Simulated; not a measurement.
System: La2O3, space group P-3m1.

```xyz
5
Lattice="3.9308 0.0000 0.0000 -1.9654 3.4042 0.0000 0.0000 0.0000 6.1120" Properties=species:S:1:pos:R:3 pbc="T T T"
La    0.0000    2.2694    1.5050
La    1.9654    1.1347    4.6070
O     0.0000    0.0000    0.0000
O     0.0000    2.2694    3.9477
O     1.9654    1.1347    2.1643
```

Level of theory: DFT, PBE, plane-wave PAW, default files, scalar-relativistic, ground state. Run with cutoff 420 eV, 7×7×4 k-mesh, Fermi-Dirac occupations, smearing width 0.05 eV, k spacing 0.3 Å⁻¹, paw.

Give the electronic bands at this level of theory.

The 40 valence electrons fill 20 bands exactly, which allows a gap. The path shows an indirect gap of 3.84 eV (valence top at L, conduction bottom at M). The least direct gap is 3.97 eV.

The electronic bands at the labelled points (eV, zero at the Fermi level; v1 is the highest filled band, c1 the lowest empty one):

| point | v4 | v3 | v2 | v1 | c1 | c2 | c3 | c4 |
| --- | --- | --- | --- | --- | --- | --- | --- | --- |
| Γ | -3.60 | -2.33 | -2.33 | -2.07 | 2.34 | 2.62 | 2.62 | 3.20 |
| halfway | -2.92 | -2.84 | -2.32 | -2.17 | 2.24 | 2.69 | 2.95 | 3.25 |
| M | -2.68 | -2.60 | -2.36 | -2.24 | 1.90 | 2.72 | 3.15 | 3.20 |
| halfway | -2.74 | -2.60 | -2.42 | -2.28 | 1.96 | 2.65 | 3.00 | 3.07 |
| K | -2.77 | -2.77 | -2.74 | -2.05 | 1.91 | 2.76 | 2.76 | 2.98 |
| halfway | -2.87 | -2.73 | -2.50 | -2.13 | 2.23 | 2.61 | 3.00 | 3.18 |
| Γ | -3.60 | -2.33 | -2.33 | -2.07 | 2.34 | 2.62 | 2.62 | 3.20 |
| halfway | -3.24 | -2.36 | -2.28 | -2.28 | 2.47 | 2.69 | 2.69 | 3.18 |
| A | -2.96 | -2.73 | -2.23 | -2.23 | 2.70 | 2.74 | 2.74 | 2.97 |
| halfway | -3.23 | -2.48 | -2.26 | -2.06 | 2.46 | 2.86 | 2.90 | 3.06 |
| L | -2.90 | -2.65 | -2.31 | -1.94 | 2.43 | 2.65 | 3.05 | 3.18 |
| halfway | -2.79 | -2.54 | -2.12 | -2.01 | 2.47 | 2.56 | 3.02 | 3.10 |
| H | -2.50 | -2.22 | -2.22 | -2.17 | 2.29 | 2.86 | 2.92 | 2.92 |
| halfway | -3.02 | -2.53 | -2.21 | -2.04 | 2.53 | 2.72 | 2.93 | 3.11 |
| A | -2.96 | -2.73 | -2.23 | -2.23 | 2.70 | 2.74 | 2.74 | 2.97 |
| jump to L | -2.90 | -2.65 | -2.31 | -1.94 | 2.43 | 2.65 | 3.05 | 3.18 |
| halfway | -2.80 | -2.50 | -2.33 | -2.15 | 2.13 | 2.73 | 3.09 | 3.21 |
| M | -2.68 | -2.60 | -2.36 | -2.24 | 1.90 | 2.72 | 3.15 | 3.20 |
| jump to K | -2.77 | -2.77 | -2.74 | -2.05 | 1.91 | 2.76 | 2.76 | 2.98 |
| halfway | -2.63 | -2.43 | -2.43 | -2.10 | 2.07 | 2.86 | 2.86 | 2.95 |
| H | -2.50 | -2.22 | -2.22 | -2.17 | 2.29 | 2.86 | 2.92 | 2.92 |

Cost of the run (SCF and bands, PBE, La2O3, 5 atoms, k-mesh 7×7×4, cutoff 420 eV): 2.6 s of wall time on 4 threads of Arm Neoverse V1, shared host.

[Logs are printed without paths, hosts, clocks, repeated set-up lines and the standing remarks that a program may print on its own settings, such as how far it seeks lower states.]

[Hosts, paths, dates, database ids (printed as entryN), source tags and the programs' standing remarks are cut or masked in the printed files.]
